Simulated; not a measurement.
**Where Br_F puts its levels in the gap of YF3 (Pnma)**

Charge states of Br_F in YF3 (Pnma), set against the band edges. Model: a cell of 64 host atoms with 1 F taken out and 1 Br put in.

Method: place-levels on PBEsol runs: charge-transition levels and formation energies with image-charge correction and potential alignment at the atomic sites.

**1. Starting point**

The cell holds 64 atoms: 16 Y, 47 F and 1 Br. Cell: a = 9.320 Å, b = 9.320 Å, c = 8.738 Å, α = 90.0°, β = 90.0°, γ = 85.6°. It derives from YF3 (space group Pnma). Nearest the centre at fractional (0.614, 0.449, 0.689): Br58 at 0.00 Å, Y36 at 2.28 Å, Y40 at 2.28 Å, Y37 at 2.30 Å, F47 at 2.50 Å, F42 at 2.56 Å, F22 at 2.57 Å, F28 at 2.58 Å.

Structure file:

```xyz
64
Lattice="6.3310 6.8394 0.0000 -6.3310 6.8394 0.0000 0.0000 0.0000 8.7381" Properties=species:S:1:pos:R:3 pbc="T T T"
Y    -2.3368    5.1295    4.1010
Y     3.9943    5.1295    4.1010
Y    -0.8287    1.7098    1.9165
Y    -0.8287    8.5492    1.9165
Y     0.8287    5.1295    2.4525
Y     0.8287   11.9689    2.4525
Y    -3.9943    8.5492    0.2680
Y     2.3368    8.5492    0.2680
F     1.0450    2.9878    1.6515
F     1.0450    9.8272    1.6515
F     2.1205    3.8515    3.8360
F     2.1205   10.6909    3.8360
F    -2.1205    7.2712    0.5330
F     4.2105    7.2712    0.5330
F    -1.0450    6.4075    2.7175
F     5.2860    6.4075    2.7175
F    -3.0192    8.5492    2.5753
F     3.3118    8.5492    2.5753
F    -0.1463    5.1295    0.3908
F    -0.1463   11.9689    0.3908
F     0.1463    1.7098    3.9782
F     0.1463    8.5492    3.9782
F    -3.3118    5.1295    1.7937
F     3.0192    5.1295    1.7937
F    -5.2860    7.2712    1.6515
F     1.0450    7.2712    1.6515
F    -4.2105    6.4075    3.8360
F     2.1205    6.4075    3.8360
F    -2.1205    2.9878    0.5330
F    -2.1205    9.8272    0.5330
F    -1.0450    3.8515    2.7175
F    -1.0450   10.6909    2.7175
Y    -2.3368    5.1295    8.4700
Y     3.9943    5.1295    8.4700
Y    -0.8287    1.7098    6.2855
Y    -0.8287    8.5492    6.2855
Y     0.8287    5.1295    6.8216
Y     0.8287   11.9689    6.8216
Y    -3.9943    8.5492    4.6370
Y     2.3368    8.5492    4.6370
F     1.0450    2.9878    6.0206
F     1.0450    9.8272    6.0206
F     2.1205    3.8515    8.2051
F     2.1205   10.6909    8.2051
F    -2.1205    7.2712    4.9020
F     4.2105    7.2712    4.9020
F    -1.0450    6.4075    7.0865
F     5.2860    6.4075    7.0865
F    -3.0192    8.5492    6.9444
F     3.3118    8.5492    6.9444
F    -0.1463    5.1295    4.7598
F    -0.1463   11.9689    4.7598
F     0.1463    1.7098    8.3472
F     0.1463    8.5492    8.3472
F    -3.3118    5.1295    6.1627
F     3.0192    5.1295    6.1627
F    -5.2860    7.2712    6.0206
Br    1.0450    7.2712    6.0206
F    -4.2105    6.4075    8.2051
F     2.1205    6.4075    8.2051
F    -2.1205    2.9878    4.9020
F    -2.1205    9.8272    4.9020
F    -1.0450    3.8515    7.0865
F    -1.0450   10.6909    7.0865
```

Known beforehand: the electronic dielectric constant, (2.82, 2.74, 2.68), and the static one, (10.04, 9.91, 15.72), from a response run on this crystal (DFPT, PBEsol) at that run's own cell.

The cell's shortest repeat is 8.7 Å.

**2. Charge states**

Levels follow from differences of total energies between charge states, each relaxed by itself.

Each atom starts 0.05 Å or so off its site in a random direction. Forces are taken at one point at (¼, ¼, ¼). The cell holds 1 electron more than the neutral one, with a uniform background that keeps it neutral on the whole. The electron count is odd, so at least one spin is unpaired; this run locks the moment at 1 μB.

The sampling was tested on the host first: at the k-points planned (1x1x1 shifted 0.25 0.25 0.25) its energy lies 0.000 eV an atom from the dense-mesh value, under the bound of 0.02 eV set for this test; that bounds the host's error, not the defect's.

One state's input; the others differ in charge, spin, start and seed, and in occupations where the table says so.

qm1_M1.relax/input.yaml reads:

```yaml
crystal:
  lattice:
    - [6.33103595, 6.83936158, 0.0]
    - [-6.33103595, 6.83936158, 0.0]
    - [0.0, 0.0, 4.36903083]
  atoms:
    - { symbol: "Y", position: [0.19045052, 0.55954948, 0.93865484] }
    - { symbol: "Y", position: [0.69045052, 0.05954948, 0.93865484] }
    - { symbol: "Y", position: [0.05954948, 0.19045052, 0.43865484] }
    - { symbol: "Y", position: [0.55954948, 0.69045052, 0.43865484] }
    - { symbol: "Y", position: [0.44045052, 0.30954948, 0.56134516] }
    - { symbol: "Y", position: [0.94045052, 0.80954948, 0.56134516] }
    - { symbol: "Y", position: [0.30954948, 0.94045052, 0.06134516] }
    - { symbol: "Y", position: [0.80954948, 0.44045052, 0.06134516] }
    - { symbol: F, position: [0.30095837, 0.13589913, 0.3780092] }
    - { symbol: F, position: [0.80095837, 0.63589913, 0.3780092] }
    - { symbol: F, position: [0.44904163, 0.11410087, 0.8780092] }
    - { symbol: F, position: [0.94904163, 0.61410087, 0.8780092] }
    - { symbol: F, position: [0.36410087, 0.69904163, 0.1219908] }
    - { symbol: F, position: [0.86410087, 0.19904163, 0.1219908] }
    - { symbol: F, position: [0.38589913, 0.55095837, 0.6219908] }
    - { symbol: F, position: [0.88589913, 0.05095837, 0.6219908] }
    - { symbol: F, position: [0.38655222, 0.86344778, 0.58945129] }
    - { symbol: F, position: [0.88655222, 0.36344778, 0.58945129] }
    - { symbol: F, position: [0.36344778, 0.38655222, 0.08945129] }
    - { symbol: F, position: [0.86344778, 0.88655222, 0.08945129] }
    - { symbol: F, position: [0.13655222, 0.11344778, 0.91054871] }
    - { symbol: F, position: [0.63655222, 0.61344778, 0.91054871] }
    - { symbol: F, position: [0.11344778, 0.63655222, 0.41054871] }
    - { symbol: F, position: [0.61344778, 0.13655222, 0.41054871] }
    - { symbol: F, position: [0.11410087, 0.94904163, 0.3780092] }
    - { symbol: F, position: [0.61410087, 0.44904163, 0.3780092] }
    - { symbol: F, position: [0.13589913, 0.80095837, 0.8780092] }
    - { symbol: F, position: [0.63589913, 0.30095837, 0.8780092] }
    - { symbol: F, position: [0.05095837, 0.38589913, 0.1219908] }
    - { symbol: F, position: [0.55095837, 0.88589913, 0.1219908] }
    - { symbol: F, position: [0.19904163, 0.36410087, 0.6219908] }
    - { symbol: F, position: [0.69904163, 0.86410087, 0.6219908] }
  supercell: [1, 1, 2]
  defects: [{ substitution: { at: 57, symbol: Br } }]
total_charge: -1
basis:
  ecutwfc: 420
  xc_grid: 2
hamiltonian:
  xc: pbesol
kpoints:
  mp_grid: { grid: [1, 1, 1], shift: [0.25, 0.25, 0.25] }
magnetization:
  spin_polarized: true
  initial_magnetization: 1
  spin_locking: { lock_magnetization: hard }
scf:
  occupations: { method: fixed }
  max_iter: 80
output:
  forces: true
  charged_corrections: { epsilon: [2.82, 2.74, 2.68], static_epsilon: [10.04, 9.91, 15.72] }
relax:
  f_tol: 0.02
  max_steps: 80
  random_displacement: { amplitude: 0.05, seed: 3915 }
checkpoint:
  write: "../qm1_M1.relax.run"
  compress: false
  write_wavefunctions: true
  write_every: 100000
```

The run is started by

```bash
$ dft run input.yaml --threads 4 --pin off --max-ram 7536MiB --backend cpu --events-out ev --progress --plain --runs-dir out
```

Defect states can disperse in a cell of this size, so the energy is taken again at a 2×2×2 shifted mesh, on the relaxed structure.

The run of this state that the levels use, under PBEsol:

qm1_M1.point/input.yaml reads:

```yaml
crystal:
  checkpoint: "../qm1_M1.relax.run"
  host: checkpoint
total_charge: -1
basis:
  ecutwfc: 420
  xc_grid: 2
hamiltonian:
  xc: pbesol
kpoints:
  mp_grid: { grid: [2, 2, 2], shift: [0.5, 0.5, 0.5] }
magnetization:
  spin_polarized: true
  initial_magnetization: 1
  spin_locking: { lock_magnetization: hard }
scf:
  occupations: { method: fermi_dirac, width: 0.01 }
  max_iter: 80
output:
  forces: true
  eigenvalues: true
  charged_corrections:
    epsilon: [2.82, 2.74, 2.68]
    static_epsilon: [10.04, 9.91, 15.72]
    defect_position: [0.614101, 0.449042, 0.689005]
  eigenstates: { localisation: true }
  populations: true
  efg: {}
  band_densities: [{ bands: [v1, v1] }, { bands: [c1, c1] }]
  write_density: true
  write_potential: true
  volumetric_format: npy
checkpoint:
  read: "../qm1_M1.relax.run"
  write: "../qm1_M1.point.run"
  compress: false
  write_wavefunctions: false
  write_every: 100000
```

Relaxations under PBEsol at one point at (¼, ¼, ¼); times on 4 threads of Arm Neoverse V2, shared host:

```tsv
charge	moment (μB)	occupations	outcome	steps	largest displacement against the far atoms (Å)	time
−1	1	fixed	converged	12	0.58	5.2 min
0	0	fixed	converged	7	0.51	77 s
+1	1	fixed	converged	7	0.46	3.3 min
```

Single points under PBEsol at a 2×2×2 shifted mesh; times on 4 threads of Arm Neoverse V2, shared host:

```tsv
charge	moment (μB)	occupations	outcome	time
−1	1	fermi-dirac	converged	2.9 min
0	0	fermi-dirac	converged	62 s
+1	1	fermi-dirac	converged	2.5 min
```

Distances (Å) from Br58 to the nearest atoms after relaxation with PBEsol:

```tsv
charge	moment (μB)	1.	2.	3.	4.	5.	6.
−1	1	F 2.64	Y 2.66	Y 2.66	F 2.69	Y 2.70	F 2.71
0	0	F 2.60	Y 2.63	Y 2.65	F 2.68	F 2.69	Y 2.71
+1	1	F 2.46	F 2.53	F 2.63	Y 2.63	Y 2.63	F 2.74
```

**3. Levels against the band edges, PBEsol**

A charged cell interacts with its images and the background, and its potential has another zero than the host's. place-levels removes the first by a point-charge model, screened by the static dielectric constant since the ions have relaxed around the charge, and the second by comparing potentials at atoms far from the defect.

The host is a run of the defect-free crystal in the same cutoffs, grids and k-points, so that basis and sampling errors cancel in part in the differences. Its band edges come from a run of the primitive cell that searches the zone for them. The host is run in a cell of 32 atoms on a matching mesh. Chemical potentials are energies per atom of F (F2 molecule) and Br (solid Br2 (Cmce)), run with the same functional and cutoff.

levels.point.yaml reads:

```yaml
host:
  run: host.point.run
  levels_from: { run: edges.point.run }
states: [qm1_M1.point.run, q0.point.run, qp1_M1.point.run]
geometry_from:
  qm1_M1.point.run: qm1_M1.relax.run
  q0.point.run: q0.relax.run
  qp1_M1.point.run: qp1_M1.relax.run
  host.point.run: host.relax.run
chemical_potentials:
  F:
    energy: -797.642924
    dataset: <sha256 of the dataset>
  Br:
    energy: -2736.47272
    dataset: "<sha256 of the dataset>"
epsilon: [2.82, 2.74, 2.68]
static_epsilon: [10.04, 9.91, 15.72]
vertical:
  - { from: qm1_M1.point.run, to: qm1_M1.point_neutral.run }
  - { from: qp1_M1.point.run, to: qp1_M1.point_neutral.run }
```

The run is started by

```bash
$ dft place-levels levels.point.yaml -- --threads 4 --pin off --max-ram 7536MiB
```

Numbers of over 12 decimals in the logs are rounded to 6 here.

The log of the run:

```text
[... repeated set-up lines and file paths are left out, and long positions are rounded to six places ...]
(+1/0) 1.382 eV above the valence edge, 6.503 eV under the conduction edge
(0/-1) 7.534 eV above the valence edge, 0.351 eV under the conduction edge
formation energy of charge +1: +4.253 eV with the Fermi level at the valence edge
formation energy of charge 0: +5.635 eV with the Fermi level at the valence edge
formation energy of charge -1: +13.169 eV with the Fermi level at the valence edge
vertical -1 to 0: no energy, since no alignment is typed
  the change from vertical[0].from (qm1_M1.point.run) to vertical[0].to (qm1_M1.point_neutral.run): by its potential at epsilon [2.82, 2.74, 2.68] it stands at 0.960 0.322 0.365, with an rms radius of about 2.0 Å (1.2 1.0 1.3 Å across the planes of the cell's [...]
vertical +1 to 0: no energy, since no alignment is typed
  the change from vertical[1].from (qp1_M1.point.run) to vertical[1].to (qp1_M1.point_neutral.run): by its potential at epsilon [2.82, 2.74, 2.68] it stands at 0.631 0.402 0.698, with an rms radius of about 1.7 Å (0.9 0.7 1.3 Å across the planes of the cell's [...]
  edges by pbesol of host.levels_from (edges.point.run), its mesh sampled to repeats of 26.21 Å (the valence edge +0.003 eV and the conduction edge -0.054 eV from those of the host's own run), gap 7.885 eV; the host is sampled to repeats of 25.32 Å
  the defect's cells are sampled to repeats of 25.32 Å, like sampling
  charge +1: -101214.3382 eV with its correction of +0.444 eV, at epsilon [10.04, 9.91, 15.72], aligned at sites: +0.2567 eV, mean over 34 atomic sites at or beyond 4.37 Å from the defect at [0.6141, 0.4490, 0.6890], with +0.000000 for the charge's moments [...]
  charge 0: +0.000 eV for its dipole among its images, +0.000 omitted
  charge -1: -101194.3148 eV with its correction of -0.186 eV, at epsilon [10.04, 9.91, 15.72], aligned at sites: +0.3735 eV, mean over 34 atomic sites at or beyond 4.37 Å from the defect at [0.6141, 0.4490, 0.6890], with -0.003021 for the charge's moments [...]
  of states[2] (qp1_M1.point.run): its displacements don't fall off away from the defect: farther atoms stand 0.059 Å off the host's places. [...]
  of states[1] (q0.point.run): its displacements don't fall off away from the defect: farther atoms stand 0.056 Å off the host's places. [...]
  of states[0] (qm1_M1.point.run): the far atoms show a dipole or second moment of the defect's charge, for which the correction takes or leaves out 0.278 eV: further moments aren't read, and the relaxed atoms' own pattern can pass for one, so compare a [...]
  of vertical[0].from (qm1_M1.point.run): its displacements don't fall off away from the defect: farther atoms stand 0.074 Å off the host's places. [...]
  of vertical[0].to (qm1_M1.point_neutral.run): its displacements don't fall off away from the defect: farther atoms stand 0.074 Å off the host's places. [...]
  of vertical[1].from (qp1_M1.point.run): its displacements don't fall off away from the defect: farther atoms stand 0.059 Å off the host's places. [...]
  of vertical[1].to (qp1_M1.point_neutral.run): its displacements don't fall off away from the defect: farther atoms stand 0.059 Å off the host's places. [...]
```

It took 0.31 s on 4 threads of Arm Neoverse V2, shared host.

Under PBEsol the gap is 7.89 eV, (+1/0) 1.38, (0/−1) 7.53 eV.

Levels between the charges placed, in eV above the valence top:

```tsv
	gap (eV)	(+1/0)	(0/−1)
PBEsol	7.89	1.38	7.53
```

Corrections by state:

```tsv
charge	moment (μB)	image terms and alignment (eV)	band filling (eV)	ε used	over the lowest of its charge, as the program ranks them, band filling apart (eV)
+1	1.0	0.444	-	principal values (9.91, 10.04, 15.72)	0.000
0	0.0	0.000	-	-	0.000
−1	1.0	-0.186	-	principal values (9.91, 10.04, 15.72)	0.000
```

The charged structures listed were also run neutral, and place-levels reads from each pair, by the potential or the spins, how wide the charge is by which they differ; that can be the carrier of either run.

```tsv
charge	rms radius (Å)	spread where it is widest against the cell (Å)	wide from (Å)	reading
+1	1.7	1.33	1.51	narrow
−1	2.0	1.30	1.51	narrow
```

The neutral runs of these pairs need not share the spin of the lowest neutral state, and very wide values only mean spread over the cell.

From the program's caveats on the states, each cut to its opening words:

- charge +1 (1 μB): its displacements don't fall off away from the defect: farther atoms stand 0.059 Å off the host's places
- charge 0: its displacements don't fall off away from the defect: farther atoms stand 0.056 Å off the host's places
- charge −1 (1 μB): the far atoms show a dipole or second moment of the defect's charge, for which the correction takes or leaves out 0.278 eV: further moments aren't read, and [...]
- charge −1 (1 μB): its displacements don't fall off away from the defect: farther atoms stand 0.074 Å off the host's places
- charge −1 (1 μB): flagged: stability check not made

Chemical potentials of the elements' reference phases, run alike. Formation energies (elemental references), with the Fermi level at the valence top and at the conduction bottom (gap 7.89 eV):

```tsv
charge	at valence top (eV)	at conduction bottom (eV)	correction included (eV)
+1	4.25	12.14	0.44
0	5.63	5.63	0.00
−1	13.17	5.28	-0.19
```

Fermi level (eV), lowest formation energy (eV) and a bar from the least value:
```
     0.00       4.25 
     0.72       4.97 ################
     1.43       5.63 ##############################
     2.15       5.63 ##############################
     2.86       5.63 ##############################
     3.58       5.63 ##############################
     4.30       5.63 ##############################
     5.02       5.63 ##############################
     5.74       5.63 ##############################
     6.45       5.63 ##############################
     7.17       5.63 ##############################
     7.89       5.28 ######################
```

[end of part 1 of 2]

[Logs are printed without paths, hosts, clocks, repeated set-up lines and the standing remarks that a program may print on its own settings, such as how far it seeks lower states.]

[Hosts, paths, dates, database ids (printed as entryN), source tags and the programs' standing remarks are cut or masked in the printed files.]

[Where a table of states has a column of steps, it counts the stored structures, which are thinned; the runs took as many ionic steps or more.]

[A defect's name tells the site on which it was built; relaxed atoms can leave that site.]

[For some hosts the program warned that the k-mesh of the response run may be too coarse for force constants and the static dielectric constant; such warnings are not shown here.]
